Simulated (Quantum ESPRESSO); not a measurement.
# Near-edge structure at the O K edge of NaTiO2 (R-3m), part 2 of 3

What does one-electron theory with a core hole give for the O K edge of NaTiO2 (R-3m)?

Quantum ESPRESSO 7.5; X-ray absorption near-edge structure, plane-wave PAW LDA, one-electron final states by a Lanczos continued fraction.

So far. Step 2 (Ground state of the crystal): The mesh shows no gap, so the system is treated as a metal and the core electron is put at the Fermi level (neutral cell). Step 3 (Spectrum without a core hole, ): The time allowed ran out, so this step gives no result.

### 6. Supercell with XCH, O atom 3

Level of this step: plane-wave PAW DFT, LDA, scalar-relativistic, self-consistent field (Quantum ESPRESSO).

The holes are 6.0 Å apart. The excited electron is kept in the cell, where it fills the lowest empty states and screens the hole.

The absorber has 3 Ti at 2.07 Å and 3 Na at 2.35 Å (distorted octahedral, site symmetry 3m).

Input file scf.in:

```
&control
   calculation='scf', prefix='x', pseudo_dir='../pp', outdir='tmp', tprnfor=.true.
/
&system
   ibrav=0, nat=16, ntyp=4, nbnd=82
   ecutwfc=62, ecutrho=560
   occupations='smearing', smearing='mv', degauss=0.015
/
&electrons
   conv_thr=1.6e-07, electron_maxstep=120
   mixing_beta=0.5
/
ATOMIC_SPECIES
Ti 1.0 Ti.lda-spn-kjpaw.UPF
Na 1.0 Na.lda-spnl-kjpaw.UPF
O0 1.0 O.lda-n-kjpaw-1sch.UPF
O 1.0 O.lda-n-kjpaw.UPF
CELL_PARAMETERS angstrom
  -3.01318290 5.21898588 0.00000000
  -3.01318290 -5.21898588 0.00000000
  0.00000000 3.47932392 5.39904549
ATOMIC_POSITIONS crystal
Ti   0.50000000 0.50000000 0.50000000
Ti   0.50000000 0.00000000 0.50000000
Ti   0.00000000 0.00000000 0.50000000
Ti   0.00000000 0.50000000 0.50000000
Na   0.00000000 0.00000000 0.00000000
Na   0.00000000 0.50000000 0.00000000
Na   0.50000000 0.50000000 0.00000000
Na   0.50000000 0.00000000 0.00000000
O0   0.76380361 0.23619639 0.70858917
O    0.76380361 0.73619639 0.70858917
O    0.26380361 0.73619639 0.70858917
O    0.26380361 0.23619639 0.70858917
O    0.23619639 0.76380361 0.29141083
O    0.23619639 0.26380361 0.29141083
O    0.73619639 0.26380361 0.29141083
O    0.73619639 0.76380361 0.29141083
K_POINTS automatic
5 5 5 0 0 0
```

The run is started by

```
OMP_NUM_THREADS=1 mpirun --oversubscribe --bind-to none -np 4 pw.x -nk 4 -in scf.in > scf.out
```

Output:

```text
     [... banner and references ...]
[banner, memory and clock lines left out]
using ibrav=0 with symmetry is DISCOURAGED, use correct ibrav instead

     G-vector sticks info

     bravais-lattice index     =            0
     lattice parameter (alat)  =      11.3882  a.u.
     unit-cell volume          =    1145.9224 (a.u.)^3
     number of atoms/cell      =           16
     number of atomic types    =            4
     number of electrons       =       133.00
     number of Kohn-Sham states=           82
     kinetic-energy cutoff     =      62.0000  Ry
     charge density cutoff     =     560.0000  Ry
     scf convergence threshold =      1.6E-07
     mixing beta               =       0.5000
     number of iterations used =            8  plain     mixing
     Exchange-correlation= SLA  PZ   NOGX NOGC
                           (   1   1   0   0   0   0   0)

     celldm(1)=  11.388181  celldm(2)=   0.000000  celldm(3)=   0.000000
     celldm(4)=   0.000000  celldm(5)=   0.000000  celldm(6)=   0.000000

     crystal axes: (cart. coord. in units of alat)
               a(1) = (  -0.500000   0.866025   0.000000 )
               a(2) = (  -0.500000  -0.866025   0.000000 )
               a(3) = (   0.000000   0.577350   0.895904 )

     reciprocal axes: (cart. coord. in units 2 pi/alat)
               b(1) = ( -1.000000  0.577350 -0.372064 )
               b(2) = ( -1.000000 -0.577350  0.372064 )
               b(3) = (  0.000000  0.000000  1.116191 )

     PseudoPot. #1 for Ti:     Pseudo is Projector augmented-wave + core cor, Zval = 12.0

     PseudoPot. #2 for Na:     Pseudo is Projector augmented-wave + core cor, Zval =  9.0

[...]
iteration # 15     ecut=    62.00 Ry     beta= 0.50
     Davidson diagonalization with overlap
     ethr =  8.05E-10,  avg # of iterations =  2.0

     End of self-consistent calculation

          k = 0.0000 0.0000 0.0000 (  9457 PWs)   bands (ev):

   -46.1209 -46.0055 -45.9617 -45.9617 -40.8057 -40.7865 -40.7865 -40.3940
   -23.0385 -23.0282 -23.0282 -22.6993 -22.6134 -22.6134 -22.5761 -22.5444
   -22.5214 -22.5214 -22.4722 -22.4722 -13.6576 -13.4325 -13.4325 -13.3878
[...]
10.6139  10.7242  10.7242  11.7144  11.7144  12.2412  12.8910  12.9720
    12.9720  13.0411  13.0411  13.0586  13.0942  14.3104  14.3104  14.4539
    14.7858  14.7858

     [... bands of 18 further k-points ...]

     the Fermi energy is    11.5701 ev

!    total energy              =   -1489.11427569 Ry
     total all-electron energy =     -9269.085952 Ry
     estimated scf accuracy    <       0.00000015 Ry
     smearing contrib. (-TS)   =      -0.00274628 Ry
     internal energy E=F+TS    =   -1489.11152941 Ry

     The total energy is F=E-TS. E is the sum of the following terms:
     one-electron contribution =    -462.04880817 Ry
     hartree contribution      =     306.11056717 Ry
     xc contribution           =    -192.41214112 Ry
     ewald contribution        =    -772.41598612 Ry
     one-center paw contrib.   =    -368.34516117 Ry

     convergence has been achieved in  15 iterations

     Forces acting on atoms (cartesian axes, Ry/au):

     atom    1 type  1   force =     0.00000000    0.00000000    0.00016606
     atom    2 type  1   force =     0.05575514   -0.03219024   -0.04505969
     atom    3 type  1   force =    -0.00000000    0.06438049   -0.04505969
[...]
atom   15 type  4   force =     0.00000000   -0.00345470   -0.00231793
     atom   16 type  4   force =     0.00299186    0.00172735   -0.00231793

     Total force =     0.159263     Total SCF correction =     0.000238

     XML data file, charge density, pseudopotentials, collected wavefunctions
```

The job ended after 2.2 min (4 MPI ranks of Arm Neoverse V2, shared host; peak memory 0.47 GiB; 8.6 min of CPU time).

Energy with the hole: -126112.339 eV, cores included.

### 7. Spectrum with XCH, O atom 3

The Lanczos recursion gives the spectrum without computing empty bands; each polarisation needs a run of its own on the full k mesh. xe0 is set between filled and empty states, and states below it are cut, here at the Fermi level, which holds the excited electron. The file of filecore holds the core orbital, taken from the hole-free data set.

Input file xspectra.in:

```
&input_xspectra
   calculation='xanes_dipole', edge='K'
   prefix='x', outdir='tmp', xiabs=3, xe0=11.5701
   xonly_plot=.false., x_save_file='xanes.sav'
   xniter=3000, xcheck_conv=20, xerror=0.005
   xcoordcrys=.false., xepsilon(1)=1, xepsilon(2)=0, xepsilon(3)=0
/
&plot
   xnepoint=413, xemin=-10, xemax=45, terminator=.true., cut_occ_states=.true.
   xgamma=0.4
/
&pseudos
   filecore='../O.wfc'
/
&cut_occ
   cut_desmooth=0.1, cut_stepl=0.05, cut_stepu=0.05, cut_ierror=1e-5
/
6 6 6 0 0 0
```

xspectra_1.in, as its differences from xspectra.in of step 7:

```diff
@@ -5,3 +5,3 @@
    xniter=3000, xcheck_conv=20, xerror=0.005
-   xcoordcrys=.false., xepsilon(1)=1, xepsilon(2)=0, xepsilon(3)=0
+   xcoordcrys=.false., xepsilon(1)=0, xepsilon(2)=0, xepsilon(3)=1
 /
```

The run is started by

```
OMP_NUM_THREADS=1 mpirun --oversubscribe --bind-to none -np 4 xspectra.x -nk 4 -in xspectra.in > xspectra.out
```

Output:

```text
     [... banner and references ...]
Reading input_file

     calculation: xanes_dipole

     xepsilon  [cartesian coordinates]:   1.000000   0.000000   0.000000

     xonly_plot: FALSE
        => complete calculation: Lanczos + spectrum plot

     filecore (core-wavefunction file): ../O.wfc

     main plot parameters:
        cut_occ_states: TRUE
        gamma_mode:  constant
        -> using xgamma [eV]:  0.40
        xemin [eV]: -10.00
        xemax [eV]:  45.00
        xnepoint:  413
        xe0 [eV]:  11.570100 (energy zero read in input file)

     WARNING: variable ef_r is obsolete

                      Reading SCF save directory: x.save

     tmp/x.save/

     Exchange-correlation= PZ
                           (   1   1   0   0   0   0   0)

     G-vector sticks info

                           Getting the Fermi energy

     From SCF save directory:
        ehomo [eV]:   11.9289 (highest occupied level)
        elumo [eV]:   11.9434 (lowest occupied level)
        ef    [eV]:   11.9289

     -> ef (in eV) will be written in x_save_file

                           Energy zero of the spectrum

     -> ef will NOT be used as energy zero of the spectrum
       (because xe0 read in input file)

     G-vector sticks info

     bravais-lattice index     =            0
     lattice parameter (alat)  =      11.3882  a.u.
     unit-cell volume          =    1145.9224 (a.u.)^3
     number of atoms/cell      =           16
     number of atomic types    =            4
     number of electrons       =       133.00
     number of Kohn-Sham states=           82
     kinetic-energy cutoff     =      62.0000  Ry
     charge density cutoff     =     560.0000  Ry
     Exchange-correlation= PZ
                           (   1   1   0   0   0   0   0)

     celldm(1)=  11.388181  celldm(2)=   0.000000  celldm(3)=   0.000000
     celldm(4)=   0.000000  celldm(5)=   0.000000  celldm(6)=   0.000000

     crystal axes: (cart. coord. in units of alat)
               a(1) = (  -0.500000   0.866025   0.000000 )
               a(2) = (  -0.500000  -0.866025   0.000000 )
               a(3) = (   0.000000   0.577350   0.895904 )

     reciprocal axes: (cart. coord. in units 2 pi/alat)
               b(1) = ( -1.000000  0.577350 -0.372064 )
               b(2) = ( -1.000000 -0.577350  0.372064 )
               b(3) = (  0.000000  0.000000  1.116191 )

     PseudoPot. #1 for Ti:     Pseudo is Projector augmented-wave + core cor, Zval = 12.0

     PseudoPot. #2 for Na:     Pseudo is Projector augmented-wave + core cor, Zval =  9.0

     ../pp/O.lda-n-kjpaw-1sch.UPF
     Pseudo is Projector augmented-wave + core cor, Zval =  7.0
     Shape of augmentation charge: PSQ
     Using radial grid of 1095 points,  4 beta functions with:
                l(1) =   0
                l(2) =   0
                l(3) =   1
                l(4) =   1
     Q(r) pseudized with 0 coefficients

     ../pp/O.lda-n-kjpaw.UPF
     Pseudo is Projector augmented-wave + core cor, Zval =  6.0
     Shape of augmentation charge: PSQ
     Using radial grid of 1095 points,  4 beta functions with:
                l(1) =   0
                l(2) =   0
                l(3) =   1
                l(4) =   1
     Q(r) pseudized with 0 coefficients

     atomic species   valence    mass     pseudopotential
     Ti               12.00     1.00000     Ti( 1.00)
     Na                9.00     1.00000     Na( 1.00)
     O0                7.00     1.00000     O ( 1.00)
     O                 6.00     1.00000     O ( 1.00)

      6 Sym. Ops. (no inversion) found

   Cartesian axes

     site n.     atom                  positions (alat units)
         1        Ti     tau(   1) = (  -0.5000000   0.2886751   0.4479520  )
         2        Ti     tau(   2) = (  -0.2500000   0.7216878   0.4479520  )
         3        Ti     tau(   3) = (   0.0000000   0.2886751   0.4479520  )
         4        Ti     tau(   4) = (  -0.2500000  -0.1443376   0.4479520  )
         5        Na     tau(   5) = (   0.0000000   0.0000000   0.0000000  )
[...]
14        O      tau(  14) = (  -0.2500000   0.1443376   0.2610761  )
        15        O      tau(  15) = (  -0.5000000   0.5773503   0.2610761  )
        16        O      tau(  16) = (  -0.7500000   0.1443376   0.2610761  )

     number of k points=   216  Marzari-Vanderbilt smearing, width (Ry)=  0.0150

     Number of k-points >= 100: set verbosity='high' to print them.

     Dense  grid:   256415 G-vectors     FFT dimensions: (  90,  90,  96)

     Smooth grid:    75681 G-vectors     FFT dimensions: (  60,  60,  64)

     The potential is recalculated from file :
     tmp/x.save/charge-density

     Starting wfcs are   92 atomic wfcs
     Checking if some PAW data can be deallocated...

               Reading core wavefunction file for the absorbing atom

     ../O.wfc successfully read

                              Attributing the PAW radii
                     for the absorbing atom [units: Bohr radius]

        PAW proj 1: r_paw(l= 0)= 1.95  (1.5*r_cut)
        PAW proj 2: r_paw(l= 0)= 1.95  (1.5*r_cut)
        PAW proj 3: r_paw(l= 1)= 2.03  (1.5*r_cut)
        PAW proj 4: r_paw(l= 1)= 2.03  (1.5*r_cut)

        NB: The calculation will not necessary use all these r_paw values.
            - For a edge in the electric-dipole approximation,
              only the r_paw(l=1) values are used.
            - For a K edge in the electric-quadrupole approximation,
              only the r_paw(l=2) values are used.

            - For a L2 or L3 edge in the electric-quadrupole approximation,

              all projectors (s, p and d) are used.

     init_gipaw_1: projectors nearly linearly dependent:
     ntyp =  1, l/n1/n2 =  2 2 1  0.99072326

                          Starting XANES calculation
                     in the electric dipole approximation

     Method of calculation based on the Lanczos recursion algorithm
        - STEP 1: Construction of a kpoint-dependent Lanczos basis,
          in which the Hamiltonian is tridiagonal (each 'iter'
          corresponds to the calculation of one more Lanczos vector)
        - STEP 2: Calculation of the cross-section as a continued fraction
          averaged over the k-points.

     ... Begin STEP 1 ...

        Radial transition matrix element(s) used in the calculation of the
        initial vector of the Lanczos basis (|tilde{phi}_abs> normalized)
        | For PAW proj. (l=1) #1: radial matrix element =   0.161351071
        | For PAW proj. (l=1) #2: radial matrix element =   0.207521030

NB: the    54 k-point are not all listed below because npool=  4
        |-------------------------------------------------------------
        ! k-point #     1:  ( 0.0000,  0.0000,  0.0000),  0.0093,   1
        |-------------------------------------------------------------
 okvan= T
        |   Norm of the initial Lanczos vector: 0.11136992E+00
        |   Estimated error at iter     20:   1.00567332
        |   Estimated error at iter     40:   0.76638714
        |   Estimated error at iter     60:   0.65821903
        |   Estimated error at iter     80:   0.49350679
        |   Estimated error at iter    100:   0.42789942
[...]
!   => CONVERGED at iter    440 with error=  0.00338244
        |-------------------------------------------------------------
        ! k-point #     2:  ( 0.0000,  0.0000,  0.1860),  0.0093,   1
        |-------------------------------------------------------------
 okvan= T
        |   Norm of the initial Lanczos vector: 0.11137004E+00
[...]
!   => CONVERGED at iter    500 with error=  0.00444361
        |-------------------------------------------------------------
     [... 51 further k-points ...]
        ! k-point #    54:  (-0.5000, -0.0962,  0.9922),  0.0093,   1
        |-------------------------------------------------------------
 okvan= T
        |   Norm of the initial Lanczos vector: 0.11137009E+00
[...]
|   Estimated error at iter   1140:   0.00934851
        |   Estimated error at iter   1160:   0.00703822
        |   Estimated error at iter   1180:   0.00862618
        !   => CONVERGED at iter   1200 with error=  0.00268730

     Results of STEP 1 successfully written in x_save_file
     x_save_file name:
     ->  xanes.sav
     x_save_file version:  2

     ... End STEP 1 ...

     ... Begin STEP 2 ...

     The spectrum is calculated using the following parameters:
        xe0 [eV]:   11.5701
        the occupied states are elimintate from the spectrum
        xemin [eV]: -10.00
        xemax [eV]:  45.00
        xnepoint:  413
        constant broadening parameter [eV]:    0.400
        Core level energy [eV]:  -543.1
         (from electron binding energy of neutral atoms in X-ray data booklet)

     Cross-section successfully written in xanes.dat

     ... End STEP 2 ...

                                END JOB XSpectra
```

It took 17 min on 4 MPI ranks; peak memory 0.33 GiB.

The O K spectrum, O atom 3, excited-electron core hole (neutral cell) (energy from the energy zero of the input (xe0, at the border of filled and empty states); intensity scaled to a mean of 1 over the first 20 eV; the points at xe0, where the cut of filled states can leave a spike, are interpolated; polarised curves are means over the symmetry-equivalent atoms):

```tsv
E (eV)	isotropic	ε ⊥ c	ε ∥ c
-2.0	0.07	0.07	0.07
-1.4	0.10	0.10	0.10
-0.8	0.17	0.17	0.18
-0.2	0.45	0.43	0.49
0.4	0.95	0.93	0.98
1.0	1.18	1.29	0.95
1.6	0.88	1.00	0.63
2.2	1.15	1.24	0.96
2.8	2.03	2.26	1.59
3.4	1.12	1.09	1.19
4.0	0.91	0.75	1.24
4.6	1.03	0.83	1.42
5.2	1.12	0.97	1.44
5.8	1.12	1.09	1.19
6.4	1.21	1.26	1.10
7.0	1.52	1.61	1.33
7.6	1.35	1.46	1.13
8.2	1.31	1.46	1.01
8.8	1.10	1.28	0.73
9.4	0.69	0.82	0.45
10.0	0.73	0.84	0.52
10.6	0.84	0.90	0.72
11.2	1.07	1.25	0.73
11.8	1.33	1.53	0.94
12.4	1.00	1.02	0.96
13.0	0.93	0.79	1.22
13.6	1.18	0.85	1.85
14.2	1.33	0.92	2.15
14.8	0.95	0.70	1.45
15.4	0.68	0.51	1.02
16.0	0.59	0.50	0.77
16.6	0.90	0.91	0.87
17.2	0.85	0.85	0.83
17.8	0.62	0.58	0.68
18.4	0.52	0.55	0.47
19.0	0.59	0.66	0.43
19.6	0.42	0.44	0.39
20.2	0.36	0.34	0.41
20.8	0.42	0.33	0.59
21.4	0.48	0.37	0.71
22.0	0.54	0.43	0.77
22.6	0.60	0.52	0.75
23.2	0.58	0.58	0.58
23.8	0.50	0.54	0.42
24.4	0.48	0.54	0.36
25.0	0.52	0.60	0.36
25.6	0.52	0.60	0.34
26.2	0.52	0.61	0.34
26.8	0.65	0.76	0.44
27.4	0.78	0.90	0.55
28.0	0.92	1.06	0.63
28.6	0.85	0.97	0.62
29.2	0.93	1.07	0.66
29.8	1.06	1.24	0.68
30.4	1.18	1.40	0.75
31.0	1.25	1.44	0.87
31.6	1.47	1.65	1.10
```

Main maxima below 24 eV (height): 0.9 eV (1.19), 2.8 eV (2.04), 7.1 eV (1.55), 8.3 eV (1.32), 11.6 eV (1.39) and 14.0 eV (1.40). A K edge sees empty p states; the first features are O p mixed into the empty d states of the Ti neighbours, and the broad ones above probably into the cations' higher empty bands.

The total-energy difference is 534.89 eV. One term is added: -8.83 eV, since the hole is spin-paired here and a spin-polarised one costs that much less in the free atom (computed apart). The photon energy is then 526.06 eV. The functional leaves an error in such absolute values: in the free atom LDA prices this hole 4.1 eV below PBE (computed apart), and PBE is itself good to a few eV.

### 8. Another broadening

The final state's lifetime shortens with energy, so measured features broaden above the edge; the saved Lanczos coefficients are redrawn with a width that grows.

Input file xspectra_plot.in:

```
&input_xspectra
   calculation='xanes_dipole', edge='K'
   prefix='x', outdir='tmp', xiabs=3, xe0=11.5701
   xonly_plot=.true., x_save_file='xanes.sav'
   xniter=3000, xcheck_conv=20, xerror=0.005
   xcoordcrys=.false., xepsilon(1)=1, xepsilon(2)=0, xepsilon(3)=0
/
&plot
   xnepoint=413, xemin=-10, xemax=45, terminator=.true., cut_occ_states=.true.
   gamma_mode='variable', gamma_energy(1)=4, gamma_energy(2)=25, gamma_value(1)=0.3, gamma_value(2)=2.5
/
&pseudos
   filecore='../O.wfc'
/
&cut_occ
   cut_desmooth=0.1, cut_stepl=0.05, cut_stepu=0.05, cut_ierror=1e-5
/
6 6 6 0 0 0
```

The run is started by

```
OMP_NUM_THREADS=1 xspectra.x -in xspectra_plot.in > xspectra_plot.out
```

Output:

```text
     [... banner and references ...]
Reading input_file
     -------------------------------------------------------------------------

     calculation: xanes_dipole

     xonly_plot: TRUE
        => only the spectrum plot

     main plot parameters:
        cut_occ_states: TRUE
        gamma_mode:  variable
        -> first, constant up to point ( 4.00, 0.30) [eV]
        -> then, linear up to point (25.00, 2.50) [eV]
        -> finally, constant up to xemax
        xemin [eV]: -10.00
        xemax [eV]:  45.00
        xnepoint:  413
[...]
xemin [eV]: -10.00
        xemax [eV]:  45.00
        xnepoint:  413
        energy-dependent broadening parameter:
         -> first, constant up to point ( 4.00, 0.30) [eV]
         -> then, linear up to point (25.00, 2.50) [eV]
         -> finally, constant up to xemax
        Core level energy [eV]:  -543.1
         (from electron binding energy of neutral atoms in X-ray data booklet)

     Cross-section successfully written in xanes.dat

     -------------------------------------------------------------------------
                                END JOB XSpectra
     -------------------------------------------------------------------------
[key lines of the parts left out:]
Fermi level [eV]:  11.9289
```

Wall time 9.4 s (1 MPI rank); peak memory 0.05 GiB.

With a Lorentzian half width 0.3 eV up to 4 eV, rising linearly to 2.5 eV at 25 eV, the maxima are 0.8 eV (1.30), 2.8 eV (2.40), 7.1 eV (1.41) and 11.8 eV (1.06).

[end of part 2 of 3]

[Banner, clock and machine lines of the logs are left out without a mark of their own.]

[Logs are printed without paths, hosts, clocks, repeated set-up lines and the standing remarks that a program may print on its own settings, such as how far it seeks lower states.]

[Hosts, paths, dates, database ids (printed as entryN), source tags and the programs' standing remarks are cut or masked in the printed files.]

[Lists of maxima count a maximum above −3 eV only where it reaches 4 % of the highest in the window and stands out from its surroundings by 2 % of it (1.5 % where it reaches 55 %); shoulders and weaker maxima are passed over, and of the rest the first, up to two pre-edge ones and the few strongest are named.]
